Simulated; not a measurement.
## From PBE to G0W0: GaGeTe (layers cut from the bulk crystal)

How far does one-shot GW move the PBE gap of GaGeTe (layers cut from the bulk crystal)?

Method: PBE, then G0W0 on it, plane waves, PAW.

## Step 1: The structure

The cell holds 6 atoms: 2 Te, 2 Ga and 2 Ge. Its edges and angles: a = 4.072 Å, b = 4.072 Å, c = 39.700 Å, α = 90.0°, β = 90.0°, γ = 120.0°. It derives from GaGeTe. Vacuum lies along c.

The structure was relaxed with PBE-D3(BJ). The runs that relaxed it are not among those shown. Spin-orbit coupling is left out unless a step names it. The Coulomb interaction is cut off across the vacuum.

## Step 2: Bands along the symmetry lines

Levels along a band path and on the mesh show where this functional puts the band edges.

This step: DFT, PBE, plane waves, PAW; PAW set soft_1.

File input.yaml:

```yaml
crystal:
  lattice:
    - [4.0721207881, 0.0, 0.0]
    - [-2.0360603941, 3.5265600498, 0.0]
    - [0.0, 0.0, 39.7]
  atoms:
    - { symbol: Te, position: [0.8863649167, 0.7727298333, 0.396238935] }
    - { symbol: Ga, position: [0.21969825, 0.4393965, 0.4283536047] }
    - { symbol: Ge, position: [0.21969825, 0.4393965, 0.4898808998] }
    - { symbol: Ge, position: [0.5530315833, 0.1060631667, 0.5101191002] }
    - { symbol: Ga, position: [0.5530315833, 0.1060631667, 0.5716463953] }
    - { symbol: Te, position: [0.8863649167, 0.7727298333, 0.603761065] }
  periodic: [true, true, false]
kpoints:
  mp_grid: { grid: [6, 6, 1] }
  band_path:
    path:
      - [0, 0, 0]
      - [0.5, 0, 0]
      - [0.3333333333333, 0.3333333333333, 0]
      - [0, 0, 0]
    npoints: 10
hamiltonian:
  xc: pbe
  pseudopotentials: { kind: paw, paw: { folder: soft_1 } }
scf:
  occupations: { method: fermi_dirac, width: 0.02 }
  n_extra_bands: 6
output:
  eigenvalues: true
  write_density: true
  write_potential: true
  elf: true
  volumetric_format: npy
```

Started as:

```sh
$ dft run input.yaml --threads 4 --pin off --max-ram 17510MiB --backend cpu --events-out ev --progress --plain --runs-dir out
```

Numbers of over 12 decimals in the logs are rounded to 6 here.

The log of the run:

```text
scf.n_extra_bands = 6 over 43 filled bands (N_el = 86.0): the run solves 49 bands
Engine: dft, aarch64-unknown-linux-gnu
Pseudopotentials: kind: paw
Pseudopotential: Te, paw, valence charge 16, recommended cutoff 420 eV (normal), soft_1/Te.paw
Pseudopotential: Ga, paw, valence charge 13, recommended cutoff 420 eV (normal), soft_1/Ga.paw
Pseudopotential: Ge, paw, valence charge 14, recommended cutoff 420 eV (normal), soft_1/Ge.paw
Functional definition: PBE
  parameter kappa = 0.804
  parameter beta = 0.066725
  exchange = pbe_x(kappa = kappa, mu = beta*pi^2/3)
  correlation = pbe_c(beta = beta)
Crystal: 6 atoms, lattice volume = 570.115 Å³
Basis set: ecut = 420 eV, 11125 PW (Γ)
Bands: 49, of which v1, the nominal top of the filled ones, is band 43 counted from 1 (42 counted from 0)
Symmetry: 12 space group operations
Space group: P-3m1 (ITA 164), of the structure as read, at distance tolerance 8.3e-5 Å
k-points: 7 of 36
Non-local potential: Te, projectors of the file, l = 0: 2, l = 1: 2, l = 2: 2, l = 3: 1
Non-local potential: Ga, projectors of the file, l = 0: 2, l = 1: 2, l = 2: 3, l = 3: 1
Non-local potential: Ge, projectors of the file, l = 0: 2, l = 1: 2, l = 2: 3, l = 3: 1
PAW form: soft (Blöchl's): semilocal exchange-correlation on the pseudo side does not see the compensation charge
PAW one-centre angular grid: Te, 590 points (default); XC on 64 Gauss nodes
PAW one-centre angular grid: Ga, 590 points (default); XC on 64 Gauss nodes
PAW one-centre angular grid: Ge, 590 points (default); XC on 64 Gauss nodes
Initial density: superposition of atomic densities (neutral atoms: chi_scale 0, normalization atom)
Initial wavefunctions: pseudopotential atomic-orbital guess
Functional: x = pbe(κ = 0.804, μ = 0.219515), c = pbe(β = 0.066725)
iter 1 solved again at ethr=2.01e-3 eV; its pass at ethr=3.10e-3 eV (dr2=1.73e0 eV) is discarded
SCF iter   1: F=—  HF=-30117.757928 eV  |F-HF|=—  |Δ(HF+E_count)|=         —  Δρ=1.60e-2  dr2=1.73e0  ethr=2.01e-3  ⟨swp⟩=1.0  Hψ=2144  notcnv=0
preconditioner: auto → Resta (q_TF=auto, 1.991 Å⁻¹)  ε∞=1.8  [insulator: Δε(μ)=0.521 eV  Ē_g=11.828 eV  σ=0.020 eV  W_gap=1.00  n_scr=90 (ndim 8)  ℏωp=10.5 eV  f_vac=0.693  D(μ)=0.00/eV (n_scr^D=0)  ε∞_Penn≈1.8  vacuum switching on, ρ_ref=1.0e-2 e/Å³]
SCF iter   2: F=—  HF=-30117.616864 eV  |F-HF|=—  |Δ(HF+E_count)|=   1.41e-1  Δρ=9.12e-3  dr2=7.36e-1  ethr=2.01e-3  ⟨swp⟩=4.4  Hψ=815  notcnv=0  defer=5
SCF iter   3: F=—  HF=-30117.627903 eV  |F-HF|=—  |Δ(HF+E_count)|=   1.10e-2  Δρ=5.19e-3  dr2=6.74e-1  ethr=8.56e-4  ⟨swp⟩=4.0  Hψ=600  notcnv=0  defer=11
SCF iter   4: F=—  HF=-30117.551734 eV  |F-HF|=—  |Δ(HF+E_count)|=   7.62e-2  Δρ=1.01e-3  dr2=1.10e-2  ethr=7.84e-4  ⟨swp⟩=3.3  Hψ=493  notcnv=0  defer=10
SCF iter   5: F=—  HF=-30117.551076 eV  |F-HF|=—  |Δ(HF+E_count)|=   6.58e-4  Δρ=4.77e-4  dr2=9.74e-4  ethr=1.28e-5  ⟨swp⟩=3.7  Hψ=816  notcnv=0  defer=11
SCF iter   6: F=—  HF=-30117.551760 eV  |F-HF|=—  |Δ(HF+E_count)|=   6.84e-4  Δρ=1.21e-4  dr2=9.36e-5  ethr=1.13e-6  ⟨swp⟩=3.3  Hψ=712  notcnv=0  defer=11
SCF iter   7: F=—  HF=-30117.551834 eV  |F-HF|=—  |Δ(HF+E_count)|=   7.43e-5  Δρ=4.64e-5  dr2=1.18e-5  ethr=1.09e-7  ⟨swp⟩=2.7  Hψ=650  notcnv=0  defer=11
SCF iter   8: F=—  HF=-30117.551852 eV  |F-HF|=—  |Δ(HF+E_count)|=   1.78e-5  Δρ=1.48e-5  dr2=1.31e-6  ethr=1.37e-8  ⟨swp⟩=2.9  Hψ=620  notcnv=0  defer=11
SCF iter   9: F=—  HF=-30117.551854 eV  |F-HF|=—  |Δ(HF+E_count)|=   2.12e-6  Δρ=4.16e-6  dr2=1.08e-7  ethr=1.52e-9  ⟨swp⟩=2.7  Hψ=629  notcnv=0  defer=11
SCF iter  10: F=-30117.551854 eV  HF=-30117.551854 eV  |F-HF|=2.51e-10  |Δ(HF+E_count)|=   2.22e-8  Δρ=1.50e-6  dr2=8.44e-9  ethr=1.16e-10  ⟨swp⟩=14.3  Hψ=1321  notcnv=0
SCF 1 converged in 10 iterations: F = -30117.551854 eV  dr2 = 8.44e-9
  greatest PAW one-centre occupation: 0.998 electrons in one spin orbital (limit 2), on the Ge atom at site 3 (counted from 0), in its partial waves of l = 2
NSCF: frozen V_eff on 31 k-points
WARN: The output density's exchange-correlation potential varies sharply where the density is thin. Do not read a vacuum level from v_tot or v_xc, or from such a field of the output density. On a cell that repeats whose density bears no net charge and no dipole along the vacuum's axis use v_es (v_loc + v_h of the components); under efield.dipole_correction with no amplitude use v_es + v_field, which holds any externa [...]
SCF converged after 10 iterations
Free energy (F): -30117.551854 eV
Harris-Foulkes:  -30117.551854 eV  (|F-HF|=2.51e-10)
Internal energy: -30117.551854 eV  (E = F + TS)
E sigma→0 (E₀):  -30117.551854 eV
Fermi energy:    -4.565513 eV
--- Per-component energies (eV) ---
  E_band       = -2054.704977
  E_kinetic    = 751.903707
  E_local      = -312379.974245  (includes V_loc(G=0)·N_el)
  E_nonlocal   = 379.887074
  E_hartree    = 155911.899260
  E_xc         = -513.269095
  E_vxc        = -443.684937  (∫ρ·V_xc dr)
  E_paw        = -17350.841253  (= ΣΔE_a)
  E_vpaw       = -2186.642260  (= ΣTr[D̂ρ^β])
  E_aug_tail   = -0.000189  (compensation charges beyond the density's cutoff)
  E_ewald      = 143082.842888
  E_smearing   = -0.000000  (= −TS)
  E_closure    = -0.000000  (closes the sum)
  Σ components = -30117.551854   (vs F -30117.551854, Δ=0.00e0)
--- Band table (eV; the first three rows and the last of 7) ---
  k-point 0: bands = [... 39 lower, -5.5442, -5.0672, -5.0672, -5.0619, -4.0901, -3.4630, -2.8406, -1.7535, ... 2 higher]
  k-point 1: bands = [... 39 lower, -6.1401, -5.9665, -5.4680, -5.1204, -3.0249, -2.6040, -2.2521, -1.6847, ... 2 higher]
  k-point 2: bands = [... 39 lower, -6.7222, -6.5999, -6.0894, -5.7698, -3.5756, -3.0832, -2.6437, -2.2405, ... 2 higher]
  k-point 6: bands = [... 39 lower, -6.9808, -6.9808, -6.8847, -6.5761, -2.8604, -2.8604, -1.6132, -1.2478, ... 2 higher]
```

Elapsed: 10 s, on 4 threads of Arm Neoverse V1, shared host; peak memory 1.2 GiB.

This step gave:

* filled bands: 43
* gap: 0.9083 eV
* valence top at: k = (0.100, 0.000, 0.000)
* conduction bottom at: Γ
* least direct gap: 0.9718 eV
* cell height: 39.7 Å
* thickness between outer atoms: 8.239 Å
* ionisation potential (top face): 4.998 eV
* electron affinity (top face): 4.090 eV

Over mesh and path the gap is 0.908 eV, from k = (0.100, 0.000, 0.000) to k = Γ. The least direct gap found is 0.972 eV, at k = Γ. On the 6×6×1 mesh alone the same run gives 0.972 eV, so that mesh misses an edge of PBE: 0.972 − 0.908 = +0.064 eV. The program's warnings for this run: xc potential rough in thin density.

The electronic bands at the labelled points (eV, zero at the top of the highest nominally filled band):

```csv
point,band 40,band 41,band 42,band 43,band 44,band 45,band 46,band 47
Γ,-0.55,-0.07,-0.07,-0.06,0.91,1.54,2.16,3.24
halfway,-1.52,-1.31,-0.80,-0.44,1.77,2.09,2.57,3.30
M,-2.10,-1.86,-1.34,-1.06,1.32,1.71,1.85,2.33
halfway,-2.43,-2.22,-1.59,-1.21,1.86,2.22,3.43,3.45
K,-1.98,-1.98,-1.89,-1.58,2.14,2.14,3.39,3.75
halfway,-1.96,-1.73,-1.45,-0.40,2.31,3.00,3.20,3.48
Γ,-0.55,-0.07,-0.07,-0.06,0.91,1.54,2.16,3.24
```

Electrostatic potential energy in the ca plane at fractional y = 0.106, with atoms of Ge and Ga within 0.2 Å of it. With pseudopotentials it is smooth inside the atoms' cores, unlike the true potential.

Ten even steps from '0' (-23 eV) to '9' (0 eV), each cell a mean:
```
76677788988777889998887667899999999999999999
88888889998876678887667778999999999999999999
98889999998731036764444789999999999999999999
99999999998500003647994589999999999999999999
99999999997300001539997489999999999999999999
99999999998400002638995489999999999999999999
99999999998620015754654689999999999999999999
88888889998765468886556788999999999999999999
77777788988777889998887777899999999999999999
65566678887777899999887656899999999999999999
65566678887677899999987556899999999999999999
```
Columns run along c (16.0 Å, from fractional 0.39 to 0.79 of the cell; values clipped at the 3rd and 97th percentile), rows up along a (4.1 Å). Atoms in or near the plane, at fractional coordinates: Ge at (0.51, 0.55), Ga at (0.57, 0.55).

ELF in the ca plane at fractional y = 0.106, with atoms of Ge and Ga within 0.2 Å of it. It is the smooth field of the valence electrons, not physical close to the nuclei.

Ten even steps from '0' (0.00) to '9' (0.70), each cell a mean:
```
00000000014689989975433457886421124788889863
00000000001356777653211358987654444578776531
00000000000122333321100257766678543345542110
00000000000000011100000256533589521133310000
00000000000000000000000256434489510023210000
00000000000000000000000256433489520023310000
00000000000011222211000257655689532234431100
00000000001245566543211258887666544467765321
00000000013578889864333357887432234688888753
00000000125799999975444456665210014788899975
00000000125899999975444555664200014788899985
```
Columns run along c (16.0 Å, from fractional 0.26 to 0.66 of the cell), rows up along a (4.1 Å). Atoms in or near the plane, at fractional coordinates: Ge at (0.51, 0.55), Ga at (0.57, 0.55).

## Step 3: G0W0 on the 6×6×1 mesh

G0W0 replaces the xc potential by a self-energy built once from the orbitals of the start. Levels are corrected in the window of bands that the input names, at points of the mesh.

This step: G0W0 on PBE, plane waves, PAW; PAW set soft_1.

input.yaml, the sections that differ from step 2:

```yaml
kpoints:
  mp_grid: { grid: [6, 6, 1] }
scf:
  occupations: { method: fixed }
  convergence: { dr2_threshold: 1.0e-10 }
gw:
  n_empty_bands: 678
  ecut_chi: 65.0
  qp_bands: [v2, c2]
  qp_kpoints: band_edges
  screening: { model: contour_deformation }
# crystal, hamiltonian: as in step 2
# output: removed
```

The log of the run:

```text
[...]
Crystal: 6 atoms, lattice volume = 570.115 Å³
Basis set: ecut = 420 eV, 11125 PW (Γ)
Bands: 52, of which v1, the nominal top of the filled ones, is band 43 counted from 1 (42 counted from 0)
Symmetry: 12 space group operations
[...]
k-points: 7 of 36
[...]
SCF iter  13: F=-30117.551854 eV  HF=-30117.551854 eV  |F-HF|=2.58e-10  |Δ(HF+E_count)|=  2.00e-10  Δρ=8.44e-8  dr2=4.97e-11  ethr=1.00e-12  ⟨swp⟩=18.1  Hψ=2050  notcnv=0
SCF 1 converged in 13 iterations: F = -30117.551854 eV  dr2 = 4.97e-11
[...]
NSCF: frozen V_eff on 7 k-points
G₀W₀ screening: q 1/7
[... further progress lines ...]
SCF converged after 13 iterations
Free energy (F): -30117.551854 eV
[...]
Internal energy: -30117.551854 eV  (E = F + TS)
E sigma→0 (E₀):  -30117.551854 eV
Fermi energy:    -5.061956 eV
[...]
--- Band table (eV; the first three rows and the last of 7) ---
  k-point 0: bands = [... 39 lower, -5.5443, -5.0673, -5.0673, -5.0620, -4.0901, -3.4631, -2.8406, -1.7535 (-1.7535°), ... 5 higher]
  k-point 1: bands = [... 39 lower, -6.1401, -5.9666, -5.4680, -5.1204, -3.0249, -2.6040, -2.2521, -1.6847, ... 5 higher]
  k-point 2: bands = [... 39 lower, -6.7222, -6.5999, -6.0895, -5.7698, -3.5756, -3.0832, -2.6437, -2.2405, ... 5 higher]
  k-point 6: bands = [... 39 lower, -6.9808, -6.9808, -6.8847, -6.5762, -2.8604, -2.8604, -1.6132, -1.2478, ... 5 higher]
  ° read free of the cell's end (the report's vacuum.weakly_bound_levels)
--- G₀W₀: contour deformation, 7 samples at zero and on the imaginary axis and 2 off it, 36 q-points, 678 empty bands' worth ---
  eigenvalues of the whole cell's RPA ε∞ on this k-mesh (on a slab, of 1 + 4πα/V) = 1.2575, 6.6285, 6.6285; static W/v taken at q = 0 is 0.321424
  gw.qp_kpoints: band_edges: 6 of 7 stored k-points solved, in 1 pass; an edge of the gap read off the rows below is read off those points alone
    valence top: of the k-points left out ik 5 came nearest to being solved in a further pass, in band 43 (counted from 1, as in the quasiparticle table): it holds the edge there only if its correction is more favourable than any solved in that band by at least 0.998 eV; those differ by 0.143 eV
    conduction bottom: of the k-points left out ik 5 came nearest to being solved in a further pass, in band 44 (counted from 1, as in the quasiparticle table): it holds the edge there only if its correction is more favourable than any solved in that band by at least 0.870 eV; those differ by 0.148 eV
    ik  band        ε_KS         Σx   Σc(E_QP)       V_xc       Z   E_QP_lin       E_QP  E_QP is
     0    42     -5.0673   -15.3832     0.9632   -14.0918  0.7238    -5.4021    -5.3953  root
     0    43     -5.0620   -14.4171     0.8991   -13.1803  0.7241    -5.4068    -5.3997  root
     0    44     -4.0901   -10.6597    -3.0131   -14.0943  0.7319    -3.6568    -3.6686  root
     0    45     -3.4631    -9.8494    -3.3217   -13.6148  0.7360    -3.0069    -3.0194  root
     1    42     -5.4680   -15.4119     1.1256   -13.9343  0.7199    -5.8279    -5.8200  root
     1    43     -5.1204   -14.8139     1.0193   -13.4370  0.7218    -5.4862    -5.4780  root
     1    44     -3.0249    -9.6660    -3.3216   -13.3836  0.7288    -2.6186    -2.6290  root
     1    45     -2.6040    -8.9938    -3.5293   -12.8508  0.7243    -2.2692    -2.2763  root
     2    42     -6.0895   -15.4219     1.4123   -13.6193  0.7125    -6.4900    -6.4797  root
     2    43     -5.7698   -14.8501     1.2862   -13.1702  0.7132    -6.1745    -6.1636  root
     2    44     -3.5756    -9.1862    -3.1778   -12.7042  0.7323    -3.2283    -3.2355  root
     2    45     -3.0832    -8.0851    -3.4037   -11.6816  0.7316    -2.8885    -2.8904  root
     3    42     -6.3425   -15.4320     1.5299   -13.4981  0.7097    -6.7580    -6.7465  root
     3    43     -6.0624   -14.9465     1.4499   -13.0880  0.7079    -6.4829    -6.4710  root
     3    44     -3.6739    -9.6071    -3.0881   -13.0347  0.7318    -3.3274    -3.3345  root
     3    45     -3.2837    -8.1771    -3.2776   -11.6822  0.7314    -3.0532    -3.0563  root
     4    42     -6.4485   -15.0225     1.7360   -12.8187  0.7118    -6.9445    -6.9162  root
     4    43     -5.4007   -15.0903     1.1634   -13.5551  0.7183    -5.7816    -5.7726  root
     4    44     -2.6835    -9.9744    -3.4022   -13.7976  0.7215    -2.2502    -2.2625  root
     4    45     -2.0030    -7.8580    -3.6136   -11.6883  0.7240    -1.7831    -1.7862  root
     6    42     -6.8847   -15.1098     2.0237   -12.5814  0.6794    -7.4106    -7.3893  root
     6    43     -6.5762   -15.3623     1.9059   -12.9753  0.6937    -7.0769    -7.0572  root
     6    44     -2.8604    -8.1433    -3.4545   -11.8717  0.7293    -2.5816    -2.5865  root
     6    45     -2.8604    -8.1433    -3.4545   -11.8717  0.7293    -2.5816    -2.5865  root
```

Wall time 12 min (4 threads); peak memory 6.4 GiB.

Numbers from this step:

* bands summed: 721
* plane waves in the screening matrix: 707
* q-points in the mesh: 36
* G0W0 gap over the corrected points: 1.727 eV
* k of the valence top: 0, 0, 0
* k of the conduction bottom: 0, 0, 0
* starting gap on the mesh: 0.9719 eV
* Z at the valence top: 0.7238
* Z at the conduction bottom: 0.7319
* least direct G0W0 gap over the corrected points: 1.727 eV

Over 6 of 7 irreducible mesh points the G0W0 gap is 1.727 eV, direct, at k = Γ. The PBE gap of this run on the mesh is 0.972 eV. Other states bound it: the two that bound the G0W0 gap lie 0.977 eV apart in PBE, so state for state the correction is 1.727 − 0.977 = +0.750 eV, while gap against gap it is 1.727 − 0.972 = +0.755 eV.

Labels follow the order of the start: v1 is the top filled band, c1 the lowest empty one; levels that stay degenerate share a row, the window can cut a multiplet, doubted levels are not marked in this list, bands outside the window were not corrected, and the list may be a part of the corrected levels. Levels before and after the correction, in eV, zero at the valence-band top of each column:

```csv
,conduction bottom,valence top
Kohn-Sham,0.97,0.00
G0W0,1.73,0.00
```

```csv
,level,occupation,energy (eV)
Kohn-Sham,Γ v2,2,-0.005
Kohn-Sham,Γ v1,2,0.000
Kohn-Sham,Γ c1,0,0.972
Kohn-Sham,Γ c2,0,1.599
G0W0,Γ v2,2,0.000
G0W0,Γ v1,2,-0.004
G0W0,Γ c1,0,1.727
G0W0,Γ c2,0,2.376
```

The parts of the quasiparticle energy for the two states that bound the G0W0 gap, in eV on the run's own scale (QP = start + Σx + Σc − Vxc, with Σc at the quasiparticle energy):

```csv
edge,k,band,start,Σx,Σc,Vxc,Z,QP
valence top,Γ,42,−5.067,−15.383,0.963,−14.092,0.724,−5.395
conduction bottom,Γ,44,−4.090,−10.660,−3.013,−14.094,0.732,−3.669
```

(Continued in part 2 of 2.)

[Paths, hosts, dates, memory and timing lines, banners, echoed tables and standing remarks are left out of the program output.]

[Logs are printed without paths, hosts, clocks, repeated set-up lines and the standing remarks that a program may print on its own settings, such as how far it seeks lower states.]

[Runs of the session that timed out or met a known fault of the program may be left out.]

[Cells called generated may have been cut or substituted from an entry of the Crystallography Open Database or the Materials Project.]

[Hosts, paths, dates, database ids (printed as entryN), source tags and the programs' standing remarks are cut or masked in the printed files.]
